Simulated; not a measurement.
# Fowler–Nordheim slope, current and apparent tunnelling mass of tetragonal AlGaN₂ along the (001) normal

Leakage through a wide-gap film under high field is often plotted as $\ln(J/F^2)$ against $1/F$, and the slope is turned into a tunnelling mass. The question here is what slope and current to expect when a contact injects electrons at a chosen depth below the conduction edge of AlGaN₂, at zero parallel momentum, and whether the fitted mass is the mass at the band edge.

The crystal is an ordered tetragonal one (P-4m2, four atoms in the cell), not the wurtzite alloy used in devices. Starting structures of one or more of the runs came from the Materials Project.

| quantity | symbol | value | unit | origin |
| --- | --- | --- | --- | --- |
| gap between the two band edges, from the levels of the ground-state run; both lie at this parallel wavevector | $E_g$ | 3.351 | eV | computed [1] |
| energy above the conduction edge of a propagating state of the lightest conduction band | $\delta_c$ | 0.1487 | eV | computed [1] |
| its wavevector along the normal, counted from the extremum at the zone centre | $k_c$ | 0.1139 | 1/Å | computed [1] |
| barrier: conduction edge above the injecting Fermi level | $\Phi$ | 1.471 | eV | chosen condition |
| field in the film | $F$ | 2.9 | MV/cm | chosen condition |
| smallest decay constant among the other parallel wavevectors computed, at (0.5, 0), 1.47 eV under this conduction edge | $\kappa_{other}$ | 0.388 | 1/Å | computed [1] |
| decay constant of the branch treated, same energy | $\kappa_{this}$ | 0.259 | 1/Å | computed [1] |

[1] Computed: unnamed code, r2SCAN DFT, plane waves, PAW files; complex bands by layer matching along the plane's normal.

Constants: $\hbar^2/2m_0$ = 3.81 eV Å²; $e$ = 1.6022×10⁻¹⁹ C; $h$ = 6.6261×10⁻³⁴ J s.

## A student's solution

*As handed in; one step is wrong.*

The two-band relation gives the mass at the conduction edge:

$$m_c=\frac{(\hbar^2/2m_0)k_c^2}{\delta_c(1+\delta_c/E_g)}=\frac{3.8100\times0.1139^2}{0.1487\,(1+0.1487/3.351)}=\frac{0.04943}{0.1553}=0.3183\ m_0$$

The electron meets a barrier $\Phi$ of width $w=\Phi/eF$, where $\kappa=\sqrt{2m_c\Phi}/\hbar$. The exponent is $2\kappa w=B/F$, so, with 1 V/Å = 100 MV/cm,

$$B=\frac{2\sqrt{2m_c}\,\Phi^{3/2}}{\hbar e}=2\sqrt{\frac{0.3183}{3.8100}}\times1.471^{1.5}\times100=103.1\ \text{MV/cm}$$

The standard prefactor, with $\Phi$ in volts so that one $e$ cancels, is

$$A=\frac{e^3}{8\pi h\Phi}\frac{m_0}{m_c}=\frac{(1.6022\times10^{-19})^2}{1.665\times10^{-32}\times1.471\times0.3183}=3.292\times10^{-6}\ \text{A/V}^2$$

The current density is

$$J=3.292\times10^{-6}\times(2.900\times10^6)^2\,e^{-103.1/2.900}=1.01\times10^{-8}\ \text{A/cm}^2$$

## Tutor's comments: the decay constant vanishes at the far turning point

The mass and the prefactor stand. The slope does not: $2\kappa w$ belongs to a rectangle of full height. In a triangle, $\kappa$ falls to zero where the electron emerges.

A derivative would have exposed this. Raising $\Phi$ slightly adds one slice at the contact, of thickness $d\Phi/eF$, so the exponent must grow by $2\kappa(\Phi)\,d\Phi/eF$. The student's expression grows by $3\kappa(\Phi)\,d\Phi/eF$, half as much again.

## The exponent as an integral over depth

For a slowly varying barrier, $\psi''=\kappa^2\psi$ gives the WKB transmission $T\simeq\exp(-2\int\kappa\,dz)$, with factors of order one dropped. The depth below the tilted edge is $\varepsilon=\Phi-eFz$, so $dz=-d\varepsilon/eF$ and

$$2\int_0^{\Phi/eF}\kappa\,dz=\frac{2}{eF}\int_0^{\Phi}\kappa(\varepsilon)\,d\varepsilon$$

This holds for any branch $\kappa(\varepsilon)$. The parabolic approximation, $\kappa=\sqrt{2m_c\varepsilon}/\hbar$, gives

$$\frac{2\sqrt{2m_c}}{\hbar eF}\cdot\frac23\Phi^{3/2}=\frac BF,\qquad B=\frac{4\sqrt{2m_c}\,\Phi^{3/2}}{3\hbar e}$$

## The supply of electrons and the prefactor

Let $\eta$ be the amount by which an electron's normal energy lies below the Fermi level. In a free-electron metal at zero temperature, the occupied parallel wavevectors fill a disc of area $2\pi m_0\eta/\hbar^2$. Summing $2e\,v_zT/(2\pi)^3$ over the states gives

$$J=\frac{em_0}{2\pi^2\hbar^3}\int_0^\infty\eta\,T(\eta)\,d\eta$$

To first order in $\eta$, the exponent is $B/F+c\eta$, with $c=2\kappa(\Phi)/eF=2\sqrt{2m_c\Phi}/(\hbar eF)$. The integral is then $e^{-B/F}/c^2$, and

$$J=\frac{em_0}{2\pi^2\hbar^3}\,\frac{\hbar^2e^2F^2}{8m_c\Phi}\,e^{-B/F}=\frac{e^3m_0}{8\pi h\,m_c\Phi}\,F^2e^{-B/F}$$

Letting $T$ depend on normal energy alone gives the film a parallel mass $m_0$. With its own parallel mass $m_\parallel$, the sum of $\exp(-c\hbar^2k_\parallel^2/2m_\parallel)$ over $k_\parallel$ is proportional to $m_\parallel$, which then replaces $m_0$. If $m_\parallel$ resembles $m_c$, the current is about three times lower. The match of symmetry between metal and film adds further doubt.

## The working for a triangle

$$B=\frac43\sqrt{\frac{0.3183}{3.8100}}\times1.471^{1.5}\times100=68.76\ \text{MV/cm}$$

$$w=\frac{\Phi}{eF}=\frac{1.471}{2.900}\times100=50.7\ \text{Å}$$

A film thinner than this would be crossed directly, through a trapezoid, and the formula would not apply.

$$J=3.292\times10^{-6}\times(2.900\times10^6)^2\,e^{-68.76/2.900}=0.00140\ \text{A/cm}^2$$

## The slope from the computed evanescent branch

The parabola can be replaced by the branch computed in the gap.

The computed evanescent branch under the conduction edge (computed: unnamed code, r2SCAN DFT, plane waves, PAW files; complex bands by layer matching along the plane's normal):

| depth below the edge (eV) | κ (1/Å) |
| --- | --- |
| 0.03100 | 0.05043 |
| 0.2110 | 0.1273 |
| 0.3910 | 0.1676 |
| 0.5710 | 0.1957 |
| 0.7510 | 0.2167 |
| 0.9310 | 0.2327 |
| 1.111 | 0.2447 |
| 1.291 | 0.2535 |
| 1.471 | 0.2594 |

The area under it is taken by trapezoids between the tabulated points. The piece between the edge and the first point, where $\kappa$ rises as a square root, adds two thirds of $\kappa$ times the depth. The result is $I_{\rm ref}=0.2878$ eV/Å, and

$$B_{\rm ref}=\frac{2I_{\rm ref}}{e}=2\times0.2878\times100=57.56\ \text{MV/cm}$$

Since $B\propto\sqrt m$, a parabolic fit with $\Phi$ known would return

$$m_{\rm app}=m_c\left(\frac{B_{\rm ref}}{B}\right)^2=0.3183\left(\frac{57.56}{68.76}\right)^2=0.223\ m_0$$

| quantity | this estimate | held against | unit | estimate less reference |
| --- | --- | --- | --- | --- |
| Fowler-Nordheim slope; reference: WKB over the computed branch | 68.76 | 57.56 (a) | MV/cm | +11.2 (+19.5 %) |
| current density; reference: the same prefactor with the slope of the computed branch | 0.00140 | 0.0664 (a) | A/cm² | −0.0650 (factor 0.021) |

(a) Full calculation, as in [1].

## The valence band bends the branch

The parabolic slope is too high, and the exponential turns that into a current too low by a factor of nearly fifty. The cause can be sized. Two coupled bands obey $\delta(\delta+E_g)=P^2k^2$, where $P$ is their coupling. Matching the edge mass gives $\delta(1+\delta/E_g)=\hbar^2k^2/2m_c$, the relation used for $m_c$. In the gap, $\delta=-\varepsilon$ and $k=i\kappa$, so

$$\frac{\hbar^2\kappa^2}{2m_c}=\varepsilon\left(1-\frac{\varepsilon}{E_g}\right)$$

Expanding the root and integrating multiplies $B$ by $1-\tfrac{3}{10}\Phi/E_g$ to first order. With $\Phi/E_g$ near 0.44 this is a reduction of about 13%, and the next order adds about 1%. The slope of the computed branch lies about 16% below the parabolic one, so coupling to the valence band accounts for most of the miss. The full calculation shows the branch joining a valence state about 0.2 eV below the valence edge, not the edge itself; using that wider separation takes about one percentage point off the estimated reduction. Deeper injection would lower the apparent mass further.

Trapezoids under a concave curve lose roughly half a per cent of the area, which accounts for part of the remainder. An energy offset between the two runs is an unlikely cause: with the same two-band relation, the shallowest tabulated point gives a mass of about 0.32 $m_0$, close to $m_c$, and an offset of 1 meV would shift it by about 3%. Influence of more distant bands is a conjecture for the rest.

The reference current needs a correction of its own. It keeps the parabolic prefactor, whereas $c$ should contain the computed $\kappa(\Phi)$, whose square is only about 0.55 of the parabolic value. That would raise the reference current by a factor of about 1.8.

At the injection depth, the smallest decay constant at the parallel wavevector (0.5, 0) is 0.388 Å⁻¹, against 0.259 Å⁻¹ here, which gives some support to treating zero parallel momentum. Image-force lowering and the thermal tail of the Fermi function, both left out, would raise the current. With a real electrode, $\Phi$ would follow from the band offset.

For this barrier, then, the computed branch puts the slope near 58 MV/cm, and the fitted mass is about 30% below the edge mass. The current is known only in order of magnitude: roughly a tenth of an A/cm² once the prefactor uses the computed decay constant, and a few times less if the film's parallel mass is as light as $m_c$.

## The next calculation

The r2SCAN gap is too small, so the next step is the complex bands from a hybrid functional or with quasiparticle corrections. At the same $\Phi$, a wider gap weakens the bending and, in the two-band picture, makes the edge mass heavier. The slope and the apparent mass should rise, the current should fall, and the parabolic estimate should lie closer to the full branch.

Measured cost of this study's runs, whether or not they are used above (r2SCAN, AlGaN2, 4 atoms, k-mesh 7×7×5, cutoff 500 eV), all on 2 threads of Arm Neoverse N1, shared host:

| run | wall time |
| --- | --- |
| SCF and bands | 25 s |
| SCF and transmission | 20 s |
